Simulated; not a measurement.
# CaF2 (Fm-3m): the host for defect calculations

Before any defect goes in: CaF2 (Fm-3m) at rest, and how it screens a charge.

Method: plane-wave PAW DFPT, PBEsol; dielectric tensors, Born charges and zone-centre modes of the host, in the first sound run; inputs show where later runs differ.

**Measured values to reproduce.**

“Microwave characterisation of CaF2 at cryogenic temperatures using a dielectric resonator technique” (2012, arxiv:1209.0110) reports for CaF2, fluorite, by TE011 dielectric resonator (Bridgman-grown crystal machined into a cylinder, 81 K): static dielectric constant (real relative permittivity at 29.25 GHz, 81 K) 6.505 ± 0.026 [Microwave value at 29.25 GHz; uncertainty dominated by sample dimensions].

## (1) Starting point

Symmetry: Fm-3m, No. 225, cubic system. Conventional cell: a = 5.512 Å, b = 5.512 Å, c = 5.512 Å, α = 90.00°, β = 90.00°, γ = 90.00°. Nearest to Ca lie 8 F at 2.39 Å. F has 4 Ca at 2.39 Å nearest. Farther neighbours and most contacts between anions are not listed.

## (2) Dielectric tensors of the host

The response to a uniform electric field gives the electronic dielectric tensor.

File eps/input.yaml:

```yaml
crystal:
  lattice:
    - [0.0, 2.7558795717, 2.7558795717]
    - [2.7558795717, 0.0, 2.7558795717]
    - [2.7558795717, 2.7558795717, 0.0]
  atoms:
    - { symbol: Ca, position: [0.0, 0.0, 0.0] }
    - { symbol: F, position: [0.75, 0.75, 0.75] }
    - { symbol: F, position: [0.25, 0.25, 0.25] }
basis:
  ecutwfc: 420
hamiltonian:
  xc: pbesol
kpoints:
  mp_grid: { grid: [8, 8, 8] }
scf:
  occupations: { method: fixed }
  max_iter: 100
phonons:
  method: dfpt
  dielectric: true
  rigid_motions: translations
```

The run is started by

```
$ dft run input.yaml --threads 8 --pin off --max-ram 15073MiB --backend cpu --events-out ev --progress --plain --runs-dir out
```

Numbers of over 12 decimals in the logs are rounded to 6 here.

Output:

```text
[... repeated set-up lines and file paths are left out, and long positions are rounded to six places ...]
Engine: dft, x86_64-unknown-linux-gnu
Pseudopotentials: kind: paw
Pseudopotential: Ca, paw, valence charge 10, recommended cutoff 420 eV (normal), Ca.paw
Pseudopotential: F, paw, valence charge 7, recommended cutoff 420 eV (normal), F.paw
Functional definition: PBEsol
  exchange = pbesol_x
  correlation = pbesol_c
Crystal: 3 atoms, lattice volume = 41.861 Å³
Basis set: ecut = 420 eV, 869 PW (Γ), exchange–correlation on 54×54×54 points (8 copies of the dense FFT grid, shifted against one another)
Bands: 16, of which v1, the nominal top of the filled ones, is band 12 counted from 1 (11 counted from 0)
Symmetry: 48 space group operations
k-points: 95 of 512 (irreducible under 4 space group operations, time reversal used)
Non-local potential: Ca, projectors of the file, l = 0: 3, l = 1: 2, l = 2: 2
Non-local potential: F, projectors of the file, l = 0: 2, l = 1: 2, l = 2: 1
PAW form: soft (Blöchl's): semilocal exchange-correlation on the pseudo side does not see the compensation charge
PAW frozen core: Ca, regenerated for the run's functional, and the local potential with it (the file was generated under x = pbe(κ = 0.804, μ = 0.219515), c = pbe(β = 0.066725))
PAW frozen core: F, regenerated for the run's functional, and the local potential with it (the file was generated under x = pbe(κ = 0.804, μ = 0.219515), c = pbe(β = 0.066725))
PAW one-centre angular grid: Ca, 110 points (default); XC on 64 Gauss nodes
PAW one-centre angular grid: F, 110 points (default); XC on 64 Gauss nodes
Initial density: superposition of atomic densities (neutral atoms: chi_scale 0, normalization atom), corrected by the library's trained network
Initial wavefunctions: pseudopotential atomic-orbital guess
Functional: x = pbesol(κ = 0.804, μ = 0.123457), c = pbesol(β = 0.046)
SCF iter   1: F=—  HF=-3400.876789 eV  |F-HF|=—  |Δ(HF+E_count)|=         —  Δρ=1.36e-2  dr2=4.87e-2  ethr=1.77e-3  ⟨swp⟩=4.4  Hψ=7648  notcnv=0  defer=86
preconditioner: auto → none  [insulator: Δε(μ)=6.786 eV  Ē_g=18.073 eV  n_scr=14 (ndim 8)  ℏωp=26.9 eV  f_vac=0.127  ε∞_Penn≈3.2]
SCF iter   2: F=—  HF=-3400.864210 eV  |F-HF|=—  |Δ(HF+E_count)|=   1.26e-2  Δρ=6.22e-3  dr2=9.00e-3  ethr=2.03e-4  ⟨swp⟩=2.0  Hψ=3502  notcnv=0  defer=165
SCF iter   3: F=—  HF=-3400.861493 eV  |F-HF|=—  |Δ(HF+E_count)|=   2.72e-3  Δρ=7.38e-4  dr2=1.55e-4  ethr=3.75e-5  ⟨swp⟩=2.1  Hψ=2375  notcnv=0  defer=183
SCF iter   4: F=—  HF=-3400.861511 eV  |F-HF|=—  |Δ(HF+E_count)|=   1.82e-5  Δρ=2.56e-4  dr2=7.87e-6  ethr=6.47e-7  ⟨swp⟩=2.2  Hψ=2700  notcnv=0  defer=183
SCF iter   5: F=—  HF=-3400.861518 eV  |F-HF|=—  |Δ(HF+E_count)|=   6.58e-6  Δρ=4.39e-5  dr2=5.84e-7  ethr=3.28e-8  ⟨swp⟩=2.9  Hψ=2621  notcnv=0  defer=1
SCF iter   6: F=—  HF=-3400.861518 eV  |F-HF|=—  |Δ(HF+E_count)|=   8.74e-7  Δρ=5.20e-6  dr2=7.36e-9  ethr=2.43e-9  ⟨swp⟩=2.0  Hψ=2090  notcnv=0  defer=1
SCF iter   7: F=-3400.861518 eV  HF=-3400.861518 eV  |F-HF|=2.18e-11  |Δ(HF+E_count)|=   3.59e-9  Δρ=5.76e-7  dr2=7.30e-11  ethr=1.00e-12  ⟨swp⟩=6.1  Hψ=10580  notcnv=0
SCF 1 converged in 7 iterations: F = -3400.861518 eV  dr2 = 7.30e-11
  greatest PAW one-centre occupation: 0.996 electrons in one spin orbital (limit 2), on the Ca atom at site 0 (counted from 0), in its partial waves of l = 0
DFPT response loops at Γ: preconditioner auto → none (the input reference at scf.mixing.eps_inf says where Resta's filter doesn't serve); β = 0.50; Broyden in place of MSR1
SCF converged after 7 iterations
Free energy (F): -3400.861518 eV
Harris-Foulkes:  -3400.861518 eV  (|F-HF|=2.18e-11)
Internal energy: -3400.861518 eV  (E = F + TS)
E sigma→0 (E₀):  -3400.861518 eV
Fermi energy:    2.955340 eV
--- Per-component energies (eV) ---
  E_band       = -194.347229
  E_kinetic    = 690.882586
  E_local      = -1807.540635  (includes V_loc(G=0)·N_el)
  E_nonlocal   = 211.703798
  E_hartree    = 640.847161
  E_xc         = -294.291892
  E_vxc        = -374.720675  (∫ρ·V_xc dr)
  E_paw        = -1224.025816  (= ΣΔE_a)
  E_vpaw       = -196.370961  (= ΣTr[D̂ρ^β])
  E_aug_tail   = 0.004016  (compensation charges beyond the density's cutoff)
  E_ewald      = -1618.644416
  E_core_change = 0.203680  (= ΣΔE_core)
  E_smearing   = -0.000000  (= −TS)
  E_closure    = 0.000000  (closes the sum)
  Σ components = -3400.861518   (vs F -3400.861518, Δ=0.00e0)
--- Band table (eV; the first three rows and the last of 95) ---
  k-point 0: bands = ["-32.9951", "-16.7956", "-16.0509", "-14.0197", [... 8 left out ...] "9.9153", "11.9805", "11.9805", "13.9683"]
  k-point 1: bands = ["-32.9907", "-16.8346", "-16.0885", "-14.0253", [... 8 left out ...] "10.3130", "12.0114", "12.0114", "13.8227"]
  [... further k-points left out ...]
--- Phonons (Γ-DFPT): 2 representative perturbations + reference, on 95 of 512 k-points (Σ response iterations 8) ---
  k mesh reduced under 4 symmetry operations, with k and −k counted as one. Each operation leaves every solved perturbation unchanged. A smaller set is not considered because the run solves the response to a homogeneous field
  ASR residual: 2.020e-4 → 0.000e0 eV/Å²; symmetrization residual: 3.109e-7 eV/Å²
  ASR residual per site (eV/Å²): 1.02e-4 2.02e-4 2.02e-4
  Γ frequencies (cm⁻¹): 0.00 0.00 0.00 214.73 214.73 214.73 293.92 293.92 293.92
  ε∞ (high-frequency dielectric tensor):
        2.291469    -0.000000    -0.000000
        0.000000     2.291469     0.000000
        0.000000     0.000000     2.291469
  ε⁰ (static dielectric tensor: ions relaxed, cell fixed):
        9.606023     0.000000    -0.000000
        0.000000     9.606023     0.000000
       -0.000000     0.000000     9.606023
  ε⁰ − ε∞ (ionic part):
        7.314554     0.000000    -0.000000
        0.000000     7.314554     0.000000
       -0.000000     0.000000     7.314554
  softest optical mode at Γ: 214.73 cm⁻¹; the repairs (sum rule, projections) moved no ω² at Γ by more than (1.71 cm⁻¹)²
  Born effective charges Z* (e; rows j = field, columns β = displacement):
    site 0:
         2.36569    0.00000    0.00000
        -0.00000    2.36569   -0.00000
         0.00000    0.00000    2.36569
    site 1:
        -1.18285   -0.00000    0.00000
         0.00000   -1.18285    0.00000
         0.00000   -0.00000   -1.18285
    site 2:
        -1.18285   -0.00000   -0.00000
         0.00000   -1.18285    0.00000
         0.00000   -0.00000   -1.18285
  Z* charge neutrality: 1.163e-6 e pre-enforcement
  k-mesh period / interband length: 31.2 Å / 0.87 Å = 35.66 at k = (0.0000, 0.0000, 0.0000), direct gap 7.214 eV — 14 or more, which is no proof of convergence
  optical modes at Γ without the LO–TO term, one row a degenerate level:
      ω (cm⁻¹)  modes    IR ((D/Å)²/amu)
        214.73      3            19.8590
        293.92      3             0.0000
  optical modes at Γ + LO–TO along q̂ = [1.0000, 0.0000, 0.0000]:
      ω (cm⁻¹)  modes    IR ((D/Å)²/amu)
        214.73      2            13.2394
        293.92      3             0.0000
        439.66      1             6.6197
  optical modes at Γ + LO–TO along q̂ = [0.0000, 1.0000, 0.0000]:
      ω (cm⁻¹)  modes    IR ((D/Å)²/amu)
        214.73      2            13.2394
        293.92      3             0.0000
        439.66      1             6.6197
  optical modes at Γ + LO–TO along q̂ = [0.0000, 0.0000, 1.0000]:
      ω (cm⁻¹)  modes    IR ((D/Å)²/amu)
        214.73      2            13.2394
        293.92      3             0.0000
        439.66      1             6.6197
```

Wall time 5.4 s (8 threads of Intel Xeon Platinum 8375C at 2.90GHz (Ice Lake), shared host); peak memory 0.61 GiB.

Electronic dielectric tensor:

```
2.29 0.00 0.00
0.00 2.29 0.00
0.00 0.00 2.29
```

Static dielectric tensor:

```
9.61 0.00 0.00
0.00 9.61 0.00
0.00 0.00 9.61
```

The electronic dielectric tensor is isotropic, 2.29. The static dielectric tensor is isotropic, 9.61.

(Continued in part 2 of 2.)

[Logs are printed without paths, hosts, clocks, repeated set-up lines and the standing remarks that a program may print on its own settings, such as how far it seeks lower states.]

[Hosts, paths, dates, database ids (printed as entryN), source tags and the programs' standing remarks are cut or masked in the printed files.]

[Runs of the host that timed out are not shown.]

[For some hosts the program warned that the k-mesh of the response run may be too coarse for force constants and the static dielectric constant; such warnings are not always shown.]
